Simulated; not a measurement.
## Si_O in Al2O3 (R-3c), charge +1

One charge state (+1) of a substitutional impurity in Al2O3 (R-3c), run in a cell of 80 host atoms with 1 O taken out and 1 Si put in.

Method: plane-wave PAW DFT, PBEsol; relaxation and single points of a defect supercell at fixed charge in a uniform background.

### 1. Set-up

The cell holds 80 atoms: 32 Al, 47 O and 1 Si. Its edges and angles: a = 10.278 Å, b = 10.278 Å, c = 10.278 Å, α = 55.3°, β = 55.3°, γ = 55.3°. It derives from Al2O3 (space group R-3c). Nearest the centre at fractional (0.625, 0.278, 0.472): Si49 at 0.00 Å, Al2 at 1.86 Å, Al41 at 1.86 Å, Al53 at 1.97 Å, Al54 at 1.97 Å, O16 at 2.53 Å, O80 at 2.53 Å, O58 at 2.62 Å. The cell carries charge +1.

Structure file:

```xyz
80
Lattice="4.7733 2.7559 8.6752 -4.7733 2.7559 8.6752 0.0000 -5.5117 8.6752" Properties=species:S:1:pos:R:3 pbc="T T T"
Al    0.0000    0.0000    8.4317
Al    0.0000    0.0000   11.0876
Al    0.0000    0.0000    1.9253
Al    0.0000    0.0000    4.5811
O     0.9268   -1.3779    5.4220
O     1.6567    0.1137    7.5908
O    -1.6567   -0.1137    5.4220
O     0.7299    1.4916    5.4220
O    -0.7299   -1.4916    7.5908
O    -0.9268    1.3779    7.5908
Al    0.0000   -2.7559   12.7694
Al    0.0000   -2.7559   15.4252
Al    0.0000   -2.7559    6.2629
Al    0.0000   -2.7559    8.9188
O     0.9268   -4.1338    9.7597
O     1.6567   -2.6422   11.9285
O    -1.6567   -2.8696    9.7597
O     0.7299   -1.2642    9.7597
O    -0.7299   -4.2475   11.9285
O    -0.9268   -1.3779   11.9285
Al   -2.3867    1.3779   12.7694
Al   -2.3867    1.3779   15.4252
Al   -2.3867    1.3779    6.2629
Al   -2.3867    1.3779    8.9188
O    -1.4598    0.0000    9.7597
O    -0.7299    1.4916   11.9285
O    -4.0434    1.2642    9.7597
O    -1.6567    2.8696    9.7597
O    -3.1166   -0.1137   11.9285
O    -3.3135    2.7559   11.9285
Al   -2.3867   -1.3779   17.1070
Al   -2.3867   -1.3779   19.7628
Al   -2.3867   -1.3779   10.6005
Al   -2.3867   -1.3779   13.2564
O    -1.4598   -2.7559   14.0973
O    -0.7299   -1.2642   16.2661
O    -4.0434   -1.4916   14.0973
O    -1.6567    0.1137   14.0973
O    -3.1166   -2.8696   16.2661
O    -3.3135    0.0000   16.2661
Al    2.3867    1.3779   12.7694
Al    2.3867    1.3779   15.4252
Al    2.3867    1.3779    6.2629
Al    2.3867    1.3779    8.9188
O     3.3135    0.0000    9.7597
O     4.0434    1.4916   11.9285
O     0.7299    1.2642    9.7597
O     3.1166    2.8696    9.7597
Si    1.6567   -0.1137   11.9285
O     1.4598    2.7559   11.9285
Al    2.3867   -1.3779   17.1070
Al    2.3867   -1.3779   19.7628
Al    2.3867   -1.3779   10.6005
Al    2.3867   -1.3779   13.2564
O     3.3135   -2.7559   14.0973
O     4.0434   -1.2642   16.2661
O     0.7299   -1.4916   14.0973
O     3.1166    0.1137   14.0973
O     1.6567   -2.8696   16.2661
O     1.4598    0.0000   16.2661
Al    0.0000    2.7559   17.1070
Al    0.0000    2.7559   19.7628
Al    0.0000    2.7559   10.6005
Al    0.0000    2.7559   13.2564
O     0.9268    1.3779   14.0973
O     1.6567    2.8696   16.2661
O    -1.6567    2.6422   14.0973
O     0.7299    4.2475   14.0973
O    -0.7299    1.2642   16.2661
O    -0.9268    4.1338   16.2661
Al    0.0000    0.0000   21.4446
Al    0.0000    0.0000   24.1004
Al    0.0000    0.0000   14.9382
Al    0.0000    0.0000   17.5940
O     0.9268   -1.3779   18.4349
O     1.6567    0.1137   20.6037
O    -1.6567   -0.1137   18.4349
O     0.7299    1.4916   18.4349
O    -0.7299   -1.4916   20.6037
O    -0.9268    1.3779   20.6037
```

The host's dielectric constants go in as inputs: (3.29, 3.29, 3.26) for the electrons alone, (9.66, 9.66, 11.75) with the ions, from a response run on this crystal (DFPT, PBEsol) at that run's own cell.

The cell's shortest repeat is 9.5 Å.

The run is spin-polarised, with the moment locked to 1 μB.

### 2. Geometry, PBEsol

Random displacements of about 0.05 Å break the site symmetry at the start, so that the relaxation can reach a distorted minimum if there is one. Forces are taken at one point at (¼, ¼, ¼). The cell holds 1 electron fewer than the neutral one, with a uniform background that keeps it neutral on the whole. The electron count is odd, so at least one spin is unpaired; this run locks the moment at 1 μB.

File qp1_M1.relax/input.yaml:

```yaml
crystal:
  lattice:
    - [2.38665266, 1.37793456, 4.33762254]
    - [-2.38665266, 1.37793456, 4.33762254]
    - [0.0, -2.75586912, 4.33762254]
  atoms:
    - { symbol: Al, position: [0.6479532, 0.6479532, 0.6479532] }
    - { symbol: Al, position: [0.8520468, 0.8520468, 0.8520468] }
    - { symbol: Al, position: [0.1479532, 0.1479532, 0.1479532] }
    - { symbol: Al, position: [0.3520468, 0.3520468, 0.3520468] }
    - { symbol: O, position: [0.44416831, 0.05583169, 0.75] }
    - { symbol: O, position: [0.94416831, 0.25, 0.55583169] }
    - { symbol: O, position: [0.05583169, 0.75, 0.44416831] }
    - { symbol: O, position: [0.75, 0.44416831, 0.05583169] }
    - { symbol: O, position: [0.25, 0.55583169, 0.94416831] }
    - { symbol: O, position: [0.55583169, 0.94416831, 0.25] }
  supercell: [2, 2, 2]
  defects: [{ substitution: { at: 48, symbol: Si } }]
total_charge: 1
basis:
  ecutwfc: 420
  xc_grid: 2
hamiltonian:
  xc: pbesol
  pseudopotentials: { kind: paw, paw: { folder: soft_1 }, xc_functional: pbe }
kpoints:
  mp_grid: { grid: [1, 1, 1], shift: [0.25, 0.25, 0.25] }
magnetization:
  spin_polarized: true
  initial_magnetization: 1
  spin_locking: { lock_magnetization: hard }
scf:
  occupations: { method: fixed }
  max_iter: 80
output:
  forces: true
  charged_corrections: { epsilon: [3.29, 3.29, 3.26], static_epsilon: [9.66, 9.66, 11.75] }
relax:
  f_tol: 0.02
  max_steps: 80
  random_displacement: { amplitude: 0.05, seed: 8101 }
checkpoint:
  write: "../qp1_M1.relax.run"
  compress: false
  write_wavefunctions: true
  write_every: 100000
```

On the command line:

```
> dft run input.yaml --threads 4 --pin off --max-ram 7536MiB --backend cpu --events-out ev --progress --plain --runs-dir out
```

Numbers of over 12 decimals in the logs are rounded to 6 here.

Output:

```text
[... repeated set-up lines and file paths are left out, and long positions are rounded to six places ...]
Engine: dft, x86_64-unknown-linux-gnu
Pseudopotentials: kind: paw
Pseudopotential: Al, paw, valence charge 3, recommended cutoff 420 eV (normal), soft_1/Al.paw
Pseudopotential: O, paw, valence charge 6, recommended cutoff 420 eV (normal), soft_1/O.paw
Pseudopotential: Si, paw, valence charge 4, recommended cutoff 420 eV (normal), soft_1/Si.paw
Functional definition: PBEsol
  exchange = pbesol_x
  correlation = pbesol_c
Crystal: 80 atoms, lattice volume = 684.717 Å³
Basis set: ecut = 420 eV, 13355 PW (Γ), exchange–correlation on 144×144×144 points (8 copies of the dense FFT grid, shifted against one another)
Bands: 271, of which v1, the nominal top of the filled ones, is band 191 counted from 1 (190 counted from 0)
Symmetry: 1 space group operations
k-points: 1
Non-local potential: Al, projectors of the file, l = 0: 2, l = 1: 2, l = 2: 1
Non-local potential: O, projectors of the file, l = 0: 2, l = 1: 2, l = 2: 1
Non-local potential: Si, projectors of the file, l = 0: 2, l = 1: 2, l = 2: 1
PAW form: soft (Blöchl's): semilocal exchange-correlation on the pseudo side does not see the compensation charge
PAW frozen core: Al, regenerated for the run's functional, and the local potential with it (the file was generated under x = pbe(κ = 0.804, μ = 0.219515), c = pbe(β = 0.066725))
PAW frozen core: O, regenerated for the run's functional, and the local potential with it (the file was generated under x = pbe(κ = 0.804, μ = 0.219515), c = pbe(β = 0.066725))
PAW frozen core: Si, regenerated for the run's functional, and the local potential with it (the file was generated under x = pbe(κ = 0.804, μ = 0.219515), c = pbe(β = 0.066725))
PAW one-centre angular grid: Al, 110 points (default); XC on 64 Gauss nodes
PAW one-centre angular grid: O, 110 points (default); XC on 64 Gauss nodes
PAW one-centre angular grid: Si, 110 points (default); XC on 64 Gauss nodes
Initial density: superposition of atomic densities (chi_scale 0.1, normalization cell, long waves kept (reshape's long-wave potential 0.44 eV rms))
Starting moments: Σ|m| = 1 μB on 80 of 80 sites
Initial wavefunctions: pseudopotential atomic-orbital guess
Functional: x = pbesol(κ = 0.804, μ = 0.123457), c = pbesol(β = 0.046)
SCF iter   1: F=—  HF=-43910.659208 eV  |F-HF|=—  |Δ(HF+E_count)|=         —  Δρ=5.95e-2 (↑5.95e-2 ↓5.86e-2)  dr2=9.69e1  dr2_m=6.85e-2  M=1.000 μB ∫|m|=1.008 μB  β_m=0.30  ethr=3.10e-3  ⟨swp⟩=6.0  Hψ=1704  notcnv=0  defer=150
preconditioner: auto → Resta (q_TF=auto, 2.474 Å⁻¹)  ε∞=3.4  [insulator: Δε(μ)=0.083 eV  Ē_g=17.890 eV  n_scr=174 (ndim 8)  ℏωp=27.7 eV  f_vac=0.000  ε∞_Penn≈3.4]
spin=Collinear: Resta preconditioning applied to the charge; magnetization (m = ρ↑ − ρ↓) channel mixes plain (no charge-response kernel on spin).
SCF iter   2: F=—  HF=-43889.900836 eV  |F-HF|=—  |Δ(HF+E_count)|=    2.08e1  Δρ=3.01e-2 (↑3.01e-2 ↓2.95e-2)  dr2=2.70e1  dr2_m=6.77e-2  M=1.000 μB ∫|m|=1.025 μB  β_m=0.45  ethr=3.10e-3  ⟨swp⟩=2.0  Hψ=919  notcnv=0  defer=157
SCF iter   3: F=—  HF=-43882.278479 eV  |F-HF|=—  |Δ(HF+E_count)|=    7.62e0  Δρ=1.20e-2 (↑1.20e-2 ↓1.18e-2)  dr2=2.21e0  dr2_m=1.91e-2  M=1.000 μB ∫|m|=1.158 μB  β_m=0.65  ethr=3.10e-3  ⟨swp⟩=2.5  Hψ=787  notcnv=0  defer=157
SCF iter   4: F=—  HF=-43881.883161 eV  |F-HF|=—  |Δ(HF+E_count)|=   3.95e-1  Δρ=3.10e-3 (↑3.10e-3 ↓3.10e-3)  dr2=1.75e-1  dr2_m=2.39e-3  M=1.000 μB ∫|m|=1.139 μB  β_m=0.61  ethr=5.80e-4  ⟨swp⟩=2.0  Hψ=849  notcnv=0  defer=157
SCF iter   5: F=—  HF=-43881.859704 eV  |F-HF|=—  |Δ(HF+E_count)|=   2.35e-2  Δρ=1.06e-3 (↑9.40e-4 ↓1.06e-3)  dr2=1.39e-2  dr2_m=1.94e-3  M=1.000 μB ∫|m|=1.161 μB  β_m=0.67  ethr=4.60e-5  ⟨swp⟩=2.0  Hψ=818  notcnv=0  defer=157
SCF iter   6: F=—  HF=-43881.867660 eV  |F-HF|=—  |Δ(HF+E_count)|=   7.96e-3  Δρ=1.07e-3 (↑1.07e-3 ↓5.07e-4)  dr2=4.92e-3  dr2_m=3.21e-3  M=1.000 μB ∫|m|=1.232 μB  β_m=0.78  ethr=3.64e-6  ⟨swp⟩=2.5  Hψ=690  notcnv=0  defer=157
SCF iter   7: F=—  HF=-43881.875047 eV  |F-HF|=—  |Δ(HF+E_count)|=   7.39e-3  Δρ=1.11e-3 (↑6.58e-4 ↓1.11e-3)  dr2=3.20e-3  dr2_m=4.49e-3  M=1.000 μB ∫|m|=1.323 μB  β_m=0.89  ethr=1.29e-6  ⟨swp⟩=2.5  Hψ=835  notcnv=0  defer=157
SCF iter   8: F=—  HF=-43881.885508 eV  |F-HF|=—  |Δ(HF+E_count)|=   1.05e-2  Δρ=1.02e-3 (↑9.22e-4 ↓1.02e-3)  dr2=3.03e-3  dr2_m=5.33e-3  M=1.000 μB ∫|m|=1.443 μB  β_m=0.94  ethr=8.41e-7  ⟨swp⟩=3.0  Hψ=1026  notcnv=0  defer=157
SCF iter   9: F=-43881.904512 eV  HF=-43881.908493 eV  |F-HF|=3.98e-3  |Δ(HF+E_count)|=   2.30e-2  Δρ=4.92e-4 (↑4.92e-4 ↓4.91e-4)  dr2=5.84e-3  dr2_m=2.21e-4  M=1.000 μB ∫|m|=1.723 μB  β_m=0.97  ethr=7.94e-7  ⟨swp⟩=4.0  Hψ=1219  notcnv=0  defer=157
SCF iter  10: F=-43881.904323 eV  HF=-43881.908240 eV  |F-HF|=3.92e-3  |Δ(HF+E_count)|=   2.52e-4  Δρ=5.55e-4 (↑3.89e-4 ↓5.55e-4)  dr2=4.78e-3  dr2_m=1.45e-4  M=1.000 μB ∫|m|=1.705 μB  β_m=0.79  ethr=7.94e-7  ⟨swp⟩=3.0  Hψ=945  notcnv=0  defer=157
SCF iter  11: F=-43881.906422 eV  HF=-43881.906779 eV  |F-HF|=3.57e-4  |Δ(HF+E_count)|=   1.46e-3  Δρ=2.99e-4 (↑2.52e-4 ↓2.99e-4)  dr2=8.57e-4  dr2_m=2.43e-4  M=1.000 μB ∫|m|=1.670 μB  β_m=0.81  ethr=7.94e-7  ⟨swp⟩=3.0  Hψ=990  notcnv=0  defer=157
SCF iter  12: F=-43881.907135 eV  HF=-43881.907118 eV  |F-HF|=1.71e-5  |Δ(HF+E_count)|=   3.39e-4  Δρ=1.74e-4 (↑1.18e-4 ↓1.74e-4)  dr2=1.65e-4  dr2_m=1.02e-4  M=1.000 μB ∫|m|=1.686 μB  β_m=0.91  ethr=2.25e-7  ⟨swp⟩=2.0  Hψ=722  notcnv=0  defer=157
SCF iter  13: F=-43881.907099 eV  HF=-43881.906825 eV  |F-HF|=2.74e-4  |Δ(HF+E_count)|=   2.92e-4  Δρ=2.18e-4 (↑2.18e-4 ↓1.99e-4)  dr2=1.24e-4  dr2_m=2.47e-4  M=1.000 μB ∫|m|=1.738 μB  β_m=0.82  ethr=4.34e-8  ⟨swp⟩=4.0  Hψ=1216  notcnv=0  defer=157
SCF iter  14: F=-43881.907356 eV  HF=-43881.907292 eV  |F-HF|=6.35e-5  |Δ(HF+E_count)|=   4.67e-4  Δρ=9.50e-5 (↑9.50e-5 ↓8.31e-5)  dr2=9.40e-6  dr2_m=4.77e-5  M=1.000 μB ∫|m|=1.723 μB  β_m=0.85  ethr=3.25e-8  ⟨swp⟩=3.0  Hψ=1069  notcnv=0  defer=157
SCF iter  15: F=-43881.907415 eV  HF=-43881.907416 eV  |F-HF|=1.08e-6  |Δ(HF+E_count)|=   1.24e-4  Δρ=1.98e-5 (↑1.39e-5 ↓1.98e-5)  dr2=3.43e-6  dr2_m=1.06e-6  M=1.000 μB ∫|m|=1.710 μB  β_m=0.91  ethr=2.47e-9  ⟨swp⟩=5.0  Hψ=1889  notcnv=0
SCF iter  16: F=-43881.907416 eV  HF=-43881.907416 eV  |F-HF|=2.78e-7  |Δ(HF+E_count)|=   1.91e-9  Δρ=1.60e-5 (↑1.28e-5 ↓1.60e-5)  dr2=2.00e-6  dr2_m=8.72e-7  M=1.000 μB ∫|m|=1.709 μB  β_m=0.89  ethr=9.01e-10  ⟨swp⟩=4.0  Hψ=1505  notcnv=0
[...]
relax step   4: F+E_penalty+E_count = -43891.17407689 eV  Δ(F+E_penalty+E_count) = -6.517e-1 eV  max|allowed force component| = 6.373e-1 eV/Å  Δτ_max = 0.2000 Å  (6 SCF iters, dr2 threshold 1.00e-4 eV, accepted)
relax step   5: F+E_penalty+E_count = -43891.29379189 eV  Δ(F+E_penalty+E_count) = -1.197e-1 eV  max|allowed force component| = 6.754e-1 eV/Å  Δτ_max = 0.0910 Å  (6 SCF iters, dr2 threshold 2.85e-5 eV, accepted)
relax step   6: F+E_penalty+E_count = -43891.42924273 eV  Δ(F+E_penalty+E_count) = -1.355e-1 eV  max|allowed force component| = 1.000e0 eV/Å  Δτ_max = 0.1432 Å  (7 SCF iters, dr2 threshold 3.20e-5 eV, accepted)
relax step   7: F+E_penalty+E_count = -43891.48108646 eV  Δ(F+E_penalty+E_count) = -5.184e-2 eV  max|allowed force component| = 1.231e0 eV/Å  Δτ_max = 0.1389 Å  (6 SCF iters, dr2 threshold 1.00e-4 eV, accepted)
relax step   8: F+E_penalty+E_count = -43891.20109221 eV  Δ(F+E_penalty+E_count) = +2.800e-1 eV  max|allowed force component| = 1.481e0 eV/Å  Δτ_max = 0.2000 Å  (6 SCF iters, dr2 threshold 1.00e-4 eV, rejected (line search))
relax step   9: F+E_penalty+E_count = -43891.63157539 eV  Δ(F+E_penalty+E_count) = -1.505e-1 eV  max|allowed force component| = 5.063e-1 eV/Å  Δτ_max = 0.1000 Å  (9 SCF iters, accepted)
relax step  10: F+E_penalty+E_count = -43891.64414619 eV  Δ(F+E_penalty+E_count) = -1.257e-2 eV  max|allowed force component| = 1.448e-1 eV/Å  Δτ_max = 0.0501 Å  (5 SCF iters, dr2 threshold 4.34e-5 eV, accepted)
relax step  11: F+E_penalty+E_count = -43891.64708375 eV  Δ(F+E_penalty+E_count) = -2.938e-3 eV  max|allowed force component| = 1.180e-1 eV/Å  Δτ_max = 0.0336 Å  (7 SCF iters, dr2 threshold 1.71e-6 eV, accepted)
relax step  12: F+E_penalty+E_count = -43891.65048102 eV  Δ(F+E_penalty+E_count) = -3.397e-3 eV  max|allowed force component| = 2.735e-2 eV/Å  Δτ_max = 0.0259 Å  (7 SCF iters, dr2 threshold 1.14e-6 eV, accepted)
SCF iter   1: F=—  HF=-43891.650358 eV  |F-HF|=—  |Δ(HF+E_count)|=         —  Δρ=9.17e-5 (↑9.17e-5 ↓9.10e-5)  dr2=2.00e-4  dr2_m=4.27e-6  M=1.000 μB ∫|m|=1.073 μB  β_m=0.30  ethr=5.83e-7  ⟨swp⟩=4.0  Hψ=1055  notcnv=0  defer=157
SCF iter   2: F=—  HF=-43891.650327 eV  |F-HF|=—  |Δ(HF+E_count)|=   3.05e-5  Δρ=6.32e-5 (↑6.32e-5 ↓6.28e-5)  dr2=9.39e-5  dr2_m=2.18e-6  M=1.000 μB ∫|m|=1.073 μB  β_m=0.61  ethr=5.25e-8  ⟨swp⟩=1.5  Hψ=559  notcnv=0  defer=151
SCF iter   3: F=—  HF=-43891.650746 eV  |F-HF|=—  |Δ(HF+E_count)|=   4.19e-4  Δρ=1.38e-5 (↑1.31e-5 ↓1.38e-5)  dr2=3.47e-6  dr2_m=3.99e-8  M=1.000 μB ∫|m|=1.073 μB  β_m=0.60  ethr=2.46e-8  ⟨swp⟩=2.0  Hψ=682  notcnv=0  defer=151
SCF iter   4: F=—  HF=-43891.650746 eV  |F-HF|=—  |Δ(HF+E_count)|=   5.86e-7  Δρ=4.76e-6 (↑4.54e-6 ↓4.76e-6)  dr2=3.86e-7  dr2_m=3.78e-9  M=1.000 μB ∫|m|=1.073 μB  β_m=0.74  ethr=9.11e-10  ⟨swp⟩=2.0  Hψ=768  notcnv=0  defer=151
SCF iter   5: F=-43891.650745 eV  HF=-43891.650745 eV  |F-HF|=2.55e-8  |Δ(HF+E_count)|=   3.21e-8  Δρ=1.35e-6 (↑1.33e-6 ↓1.35e-6)  dr2=3.80e-8  dr2_m=1.59e-10  M=1.000 μB ∫|m|=1.073 μB  ethr=2.62e-11  ⟨swp⟩=4.0  Hψ=1322  notcnv=0
SCF 13 converged in 5 iterations: F = -43891.650745 eV  dr2 = 3.80e-8
relax step  13: F+E_penalty+E_count = -43891.65074545 eV  Δ(F+E_penalty+E_count) = -2.644e-4 eV  max|allowed force component| = 6.426e-3 eV/Å  Δτ_max = 0.0034 Å  (5 SCF iters, accepted)
NSCF: frozen V_eff on 1 k-points
the band table was solved once a step of the walk had ended and its energy, with any forces and stress, was formed, with the checks that follow a solve (2757 applications of the Hamiltonian). They found nothing against the state; [...]
SCF converged after 5 iterations
Magnetization: 1.0000 μB (191.0000 up, 190.0000 down)
Absolute magnetization: 1.0776 μB (∫|ρ↑−ρ↓|, with the PAW one-centre terms)
Spin contamination: 0.0027 ħ² per cell (⟨S²⟩ above its minimum at these occupations)
Per-site moments (μB) at R_I (Å): [(5.378334643033791e-5, 0.748150), (-0.00145596, 0.730045), (2.7053823308227068e-5, 0.762508), [... 77 left out ...]
Free energy (F): -43891.650745 eV
Harris-Foulkes:  -43891.650745 eV  (|F-HF|=2.55e-8)
Internal energy: -43891.650745 eV  (E = F + TS)
E sigma→0 (E₀):  -43891.650745 eV
Fermi energy:    11.268824 (↑ 11.268824, ↓ 10.657609) eV
--- Per-component energies (eV) ---
  E_band       = 507.014709
  E_kinetic    = 8972.165760
  E_local      = -15570.038126  (includes V_loc(G=0)·N_el)
  E_nonlocal   = 2804.589187
  E_hartree    = 5927.128990
  E_xc         = -4663.040708
  E_vxc        = -5368.128358  (∫ρ·V_xc dr)
  E_paw        = -22521.730355  (= ΣΔE_a)
  E_vpaw       = -2185.868367  (= ΣTr[D̂ρ^β])
  E_aug_tail   = 0.037222  (compensation charges beyond the density's cutoff)
  E_ewald      = -18843.065259
  E_core_change = 2.302543  (= ΣΔE_core)
  E_smearing   = -0.000000  (= −TS)
  E_closure    = 0.000000  (closes the sum)
  E_deformation_potential = 18.781470  (in the stress; not in F)
  Σ components = -43891.650745   (vs F -43891.650745, Δ=0.00e0)
--- Forces (eV/Å), atoms counted from 1 ---
  atom   1  Al     0.00105350    -0.00045117    -0.00009194
  atom   2  Al    -0.00036218     0.00363893    -0.00627526
  [... 13 atoms left out ...]
  atom  16  O      0.00212078     0.00073621     0.00002036
  [... 1 atom left out ...]
  atom  18  O      0.00003089    -0.00039632    -0.00165871
  [... 22 atoms left out ...]
  atom  41  Al    -0.00435656    -0.00425785     0.00308394
  [... 3 atoms left out ...]
  atom  45  O     -0.00022099    -0.00014697     0.00054545
  [... 3 atoms left out ...]
  atom  49  Si     0.00506956    -0.00001441    -0.00175365
  [... 3 atoms left out ...]
  atom  53  Al    -0.00302260     0.00083008    -0.00226169
  atom  54  Al    -0.00155632     0.00153815     0.00324073
  [... 3 atoms left out ...]
  atom  58  O      0.00063305    -0.00169322    -0.00116867
  [... 21 atoms left out ...]
  atom  80  O     -0.00379508     0.00121755     0.00013269
  max |Σ_I F_I| component: 1.63e-5 eV/Å
--- Charged-cell corrections in eV (Makov–Payne, q = +1.000 e, ε = [9.660, 9.660, 11.750]) ---
  F (periodic)     = -43891.650745  (uncorrected; the corrections below are reported, never added to it)
  E_corr1          = +0.228800  (monopole, q²α_M/2ε̄L, of the cell on which ε is isotropic)
  F Makov-Payne    = -43891.421946  (F + E_corr1; no measured alignment; for a localised charge, not one spread in a band: unchecked)
  no potential alignment in this run, which stands beside a crystal: run the host's input off dft write-host-input, and read the two finished runs by dft place-levels (neither reads a slab, a wire or a sheet, whose cell leaves a vacuum)
--- Band table (eV) ---
  k-point 0 ↑: bands = ["-11.4842", "-10.9740", "-10.6437", "-10.5661", [... 263 left out ...] "20.5518", "20.5837", "20.6738", "20.7103"]
  k-point 0 ↓: bands = ["-11.4756", "-10.9649", "-10.6311", "-10.5606", [... 263 left out ...] "20.5685", "20.5966", "20.6831", "20.7249"]
--- Relaxed structure (13 steps of the walk, 12 accepted, 0 SCFs on fresh bases) ---
  F+E_penalty+E_count = -43891.65074545 eV   max|allowed force component| = 6.426e-3 eV/Å
  atoms:
    - { symbol: Al, position: [0.322148, 0.317976, 0.325492] }
    - { symbol: Al, position: [0.387186, 0.451124, 0.417784] }
    [... 13 atoms left out ...]
    - { symbol: O, position: [0.469275, 0.118100, 0.784462] }
    [... 1 atom left out ...]
    - { symbol: O, position: [0.367630, 0.222731, 0.528193] }
    [... 22 atoms left out ...]
    - { symbol: Al, position: [0.861238, 0.316441, 0.300222] }
    [... 3 atoms left out ...]
    - { symbol: O, position: [0.717835, 0.036668, 0.380721] }
    [... 3 atoms left out ...]
    - { symbol: Si, position: [0.596534, 0.351745, 0.487464] }
    [... 3 atoms left out ...]
    - { symbol: Al, position: [0.562564, 0.075716, 0.583867] }
    - { symbol: Al, position: [0.718539, 0.141265, 0.678564] }
    [... 3 atoms left out ...]
    - { symbol: O, position: [0.895964, 0.214507, 0.529888] }
    [... 21 atoms left out ...]
    - { symbol: O, position: [0.785387, 0.959017, 0.632523] }
```

The job ended after 98 s (4 threads of Intel Xeon Gold 6455B (Sapphire Rapids), shared host; peak memory 2.3 GiB; 6.2 min of CPU time).

The steps of the relaxation:

| step | energy less that of the first step (eV) | largest force component (eV/Å) |
| --- | --- | --- |
| 1 | 0.0000 | 14.8833 |
| 2 | -5.8329 | 5.5386 |
| 3 | -8.6150 | 2.4051 |
| 4 | -9.2667 | 0.6373 |
| 5 | -9.3864 | 0.6754 |
| 6 | -9.5218 | 1.0003 |
| 7 | -9.5737 | 1.2308 |
| 8 | -9.2937 | 1.4811 |
| 9 | -9.7242 | 0.5063 |
| 10 | -9.7367 | 0.1448 |
| 11 | -9.7397 | 0.1180 |
| 12 | -9.7431 | 0.0273 |
| 13 | -9.7433 | 0.0064 |

Relaxation step 8 was tried and not accepted.

The atoms that moved most (Å, from the sites as typed, ahead of the random displacement, the mean shift of all atoms taken out):

| atom | dx | dy | dz | length |
| --- | --- | --- | --- | --- |
| Si49 | -0.491 | 0.044 | 0.524 | 0.720 |
| O57 | 0.092 | 0.258 | -0.261 | 0.378 |
| Al54 | 0.366 | 0.011 | 0.087 | 0.376 |
| Al2 | -0.308 | 0.011 | -0.193 | 0.364 |
| Al41 | 0.211 | 0.216 | 0.049 | 0.306 |
| O58 | 0.133 | 0.030 | 0.131 | 0.189 |
| O26 | -0.135 | 0.088 | -0.084 | 0.182 |
| O20 | -0.121 | -0.084 | -0.071 | 0.164 |

The largest force component ends at 0.0064 eV/Å, within the tolerance of 0.02 eV/Å. The energy fell by 9.74 eV, counted from the randomly displaced start.

Neighbours of Si49 at the end:

| atom | distance (Å) |
| --- | --- |
| O57 | 1.840 |
| Al2 | 2.146 |
| Al41 | 2.226 |
| Al54 | 2.235 |
| O65 | 2.274 |
| Al53 | 2.586 |
| O20 | 2.681 |
| O26 | 2.686 |
| O16 | 2.737 |

Among the atoms that came to bonding distance: O57–Si49 1.84 Å (from 2.73).

(Part 1 of 2 ends here.)

[Logs are printed without paths, hosts, clocks, repeated set-up lines and the standing remarks that a program may print on its own settings, such as how far it seeks lower states.]

[Hosts, paths, dates, database ids (printed as entryN), source tags and the programs' standing remarks are cut or masked in the printed files.]

[A defect's name tells the site on which it was built; relaxed atoms can leave that site.]

[For some hosts the program warned that the k-mesh of the response run may be too coarse for force constants and the static dielectric constant; such warnings are not shown here.]
